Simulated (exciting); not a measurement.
# Ag3SI: the S L₂,₃ edge from the Bethe–Salpeter equation, part 2 of 2

Wanted: the near-edge spectrum and the bound core excitons at the S L₂,₃ edge of Ag3SI.

exciting sodium; X-ray absorption, core-level Bethe-Salpeter equation, exchange and statically screened direct term, Tamm-Dancoff, all-electron LAPW+lo LDA.

So far. Step 6 (Exchange alone): Maxima (height): 12.4 eV (0.82), 15.4 eV (0.77), 16.7 eV (0.89), 17.9 eV (0.88) and 19.1 eV (0.80); 3 lower ones aren't listed. Against the independent-particle run the r.m.s. difference is 4 %. Step 7 (Direct term alone): Maxima (height): 10.0 eV (0.91), 11.6 eV (1.02), 14.7 eV (0.79), 16.0 eV (0.86) and 17.1 eV (0.76); 4 lower ones aren't listed. Against the singlet run the r.m.s. difference is 5 %.

## 8. Broadening (continued)

Against the singlet run the r.m.s. difference is 21 %. The highest maximum lies at 11.8 eV (1.50), against 11.7 eV (1.00). Only the width of each line changes; the area stays. A table step wider than the lines misses their tops.

```tsv
E (eV)	first run	this run
-2.0	0.02	0.00
-1.0	0.03	0.01
0.0	0.10	0.03
1.0	0.18	0.10
2.0	0.24	0.25
3.0	0.21	0.16
4.0	0.23	0.19
5.0	0.25	0.23
6.0	0.27	0.22
7.0	0.45	0.53
8.0	0.64	0.77
9.0	0.70	0.69
10.0	0.86	1.23
11.0	0.81	0.70
12.0	0.93	0.99
13.0	0.79	0.84
14.0	0.69	0.62
15.0	0.77	0.65
16.0	0.88	1.36
17.0	0.79	0.85
18.0	0.63	0.54
19.0	0.54	0.43
20.0	0.57	0.67
```

## 9. A changed run

In this try the input is made faulty on purpose, to show what that does.

File input.xml:

```
<input>
  <title>Ag3SI</title>
  <structure speciespath="." autormt="false" epslat="1.0e-5">
    <crystal>
      <basevect>6.5038452570 3.7549968099 5.3103674153</basevect>
      <basevect>-6.5038452570 3.7549968099 5.3103674153</basevect>
      <basevect>0.0000000000 -7.5099936199 5.3103674153</basevect>
    </crystal>
    <species speciesfile="I.xml" rmt="2.300">
      <atom coord="0.5000000000 0.5000000000 0.5000000000"/>
    </species>
    <species speciesfile="Ag.xml" rmt="2.300">
      <atom coord="0.8895000000 0.0175000000 0.5300000000"/>
      <atom coord="0.0175000000 0.5300000000 0.8895000000"/>
      <atom coord="0.5300000000 0.8895000000 0.0175000000"/>
    </species>
    <species speciesfile="S.xml" rmt="2.300">
      <atom coord="0.0319000000 0.0319000000 0.0319000000"/>
    </species>
  </structure>
  <groundstate do="skip" xctype="LDA_PW" ngridk="3 3 3" rgkmax="7" gmaxvr="14" nempty="8" swidth="0.001" maxscl="100" epsengy="1e-5"/>
  <xs xstype="BSE" ngridk="2 2 2" ngridq="2 2 2" vkloff="0.097 0.273 0.493" rgkmax="7" nempty="43" gqmax="3" lmaxapwwf="5" lmaxemat="3" broad="0.01654" tevout="true">
    <energywindow intv="5.079 6.742" points="452"/>
    <screening screentype="full" nempty="8"/>
    <BSE xas="true" xasspecies="3" xasatom="1" xasedge="L23" bsetype="singlet" nstlxas="1 39"/>
    <qpointset>
      <qpoint>0 0 0</qpoint>
    </qpointset>
    <plan>
      <doonly task="scrgeneigvec"/>
      <doonly task="scrwritepmat"/>
      <doonly task="screen"/>
      <doonly task="scrcoulint"/>
    </plan>
  </xs>
</input>
```

File input.xml for the last start (plan only):

```
  <plan>
    <doonly task="bse"/>
  </plan>
```

Launch:

```
$ OMP_NUM_THREADS=1 mpirun -n 4 exciting
$ OMP_NUM_THREADS=4 exciting
```

Numbers of over 12 decimals in the logs are rounded to 6 here.

The program printed:

```text
| EXCITING SODIUM started for task scrgeneigvec ( 401)                         =
One-shot GS runs for BSE calculations
One-shot GS runs for k+qmt/2 grids
Info(xsgeneigvec): Generating eigenvectors for Q-point      1
Using screening GS parameters.
Info(xsgeneigvec): Generation of eigenvectors finished
| EXCITING SODIUM started for task scrwritepmat ( 420)                         =
Info(writepmatxs): Momentum matrix elements finished
Info(scrwritepmat): Momentum matrix elements for screening finished
| EXCITING SODIUM started for task screen ( 430)                               =
[...]
Info(setup_bse_block): Setting up RR part of hamiltonian
Info(setup_bse_block): Singlet spin state
Info(bse): Diagonalizing RR Hamiltonian (TDA)
Info(bse): Invoking Lapack routine ZHEEVR
      1872 eigen solutions found in the interval:
         i1=       1 i2=    1872
Info(bse): Writing excition energies and oscillator strengths to text file.
Info(makespectrum_dist): Making spectrum using formula for coupling with time reversed AR basis.
Info(makespectrum_dist): Using formalism for vanishing momentum transfer.
Info(writederived): Writing quantities derived from the macroscopic dielectric function.
Info(bselauncher): Spectrum finished for iqmt=  1
Info(bselauncher): All done for BSE type singlet
```

It took 54 s on 4 MPI ranks of Arm Neoverse V1, shared host.

The input has a fault: far too few empty states in the screening. The spectrum differs from the singlet run by 8 % r.m.s. The first bright state moves from 0.55 to 0.39 eV. Too few states underscreen, so the attraction is too strong.

```tsv
E (eV)	first run	this run
-2.0	0.02	0.02
-1.0	0.03	0.04
0.0	0.10	0.13
1.0	0.18	0.18
2.0	0.24	0.24
3.0	0.21	0.23
4.0	0.23	0.25
5.0	0.25	0.28
6.0	0.27	0.31
7.0	0.45	0.52
8.0	0.64	0.74
9.0	0.70	0.78
10.0	0.86	0.94
11.0	0.81	0.89
12.0	0.93	0.90
13.0	0.79	0.77
14.0	0.69	0.67
15.0	0.77	0.75
16.0	0.88	0.85
17.0	0.79	0.74
18.0	0.63	0.57
19.0	0.54	0.48
20.0	0.57	0.51
```

## 10. The levels of theory side by side

```tsv
level	curve passes 0.15 (eV)	highest maximum (eV)	its height
IP	1.8	16.6	0.90
RPA	1.9	16.7	0.89
direct only	0.3	11.6	1.02
singlet	0.3	11.7	1.00
```

```tsv
E (eV)	IP	RPA	direct only	singlet
-2.0	0.01	0.01	0.02	0.02
-1.0	0.02	0.01	0.03	0.03
0.0	0.02	0.02	0.10	0.10
1.0	0.06	0.06	0.19	0.18
2.0	0.17	0.16	0.25	0.24
3.0	0.18	0.17	0.22	0.21
4.0	0.19	0.18	0.24	0.23
5.0	0.19	0.18	0.27	0.25
6.0	0.19	0.18	0.30	0.27
7.0	0.23	0.21	0.49	0.45
8.0	0.36	0.33	0.70	0.64
9.0	0.47	0.44	0.75	0.70
10.0	0.51	0.47	0.90	0.86
11.0	0.65	0.61	0.85	0.81
12.0	0.78	0.73	0.93	0.93
13.0	0.76	0.74	0.78	0.79
14.0	0.75	0.73	0.68	0.69
15.0	0.73	0.71	0.76	0.77
16.0	0.77	0.75	0.86	0.88
17.0	0.87	0.88	0.76	0.79
18.0	0.86	0.88	0.60	0.63
19.0	0.77	0.79	0.51	0.54
20.0	0.66	0.69	0.54	0.57
```

## 11. Results

```
absorber and edge   : S L₂,₃, atom 5
surroundings        : 6 Ag at 2.52 Å (6-fold, site symmetry 3)
first bright state  : 0.55 eV from the Kohn–Sham onset, on this mesh
highest maximum     : 11.7 eV
cost of the BSE run : 5.9 min on 4 MPI ranks of Arm Neoverse V1, shared host; the last task ran on as many threads
```

Is a core exciton bound? Undecided on this mesh: the first bright state (over 5 % of the brightest) lies at 0.55 eV from the Kohn–Sham onset and at -0.87 eV from the lowest bare transition of its own mesh. Changing the half width (eV) from 0.45 to 0.11 alters the spectrum by 21 % r.m.s. Exchange alone changes the independent-particle spectrum by 4 % r.m.s. Leaving exchange out of the full kernel changes the spectrum by 5 % r.m.s. A mesh of 8 points doesn't converge binding energies, and fine structure above the first lines is partly noise of the mesh. Exchange and the short-range direct term aren't converged in the kernel cutoff. The zero comes from the unshifted 3×3×3 ground-state mesh; it is exact only where the band minimum lies on that mesh. The conduction states carry no spin here, so the exchange coupling to the spinor core hole is only partly held. The Kohn–Sham onset, 150 eV, is no photon energy (tabulated edge of the element: 162.5 eV): the scale needs a rigid shift. Bands and screening come from semilocal DFT, whose small gap overscreens. Vibrations and energy-dependent lifetimes are left out. The structure is a published determination, not relaxed.

[Banner, clock and machine lines of the logs are left out without a mark of their own.]

[Logs are printed without paths, hosts, clocks, repeated set-up lines and the standing remarks that a program may print on its own settings, such as how far it seeks lower states.]

[Hosts, paths, dates, database ids (printed as entryN), source tags and the programs' standing remarks are cut or masked in the printed files.]
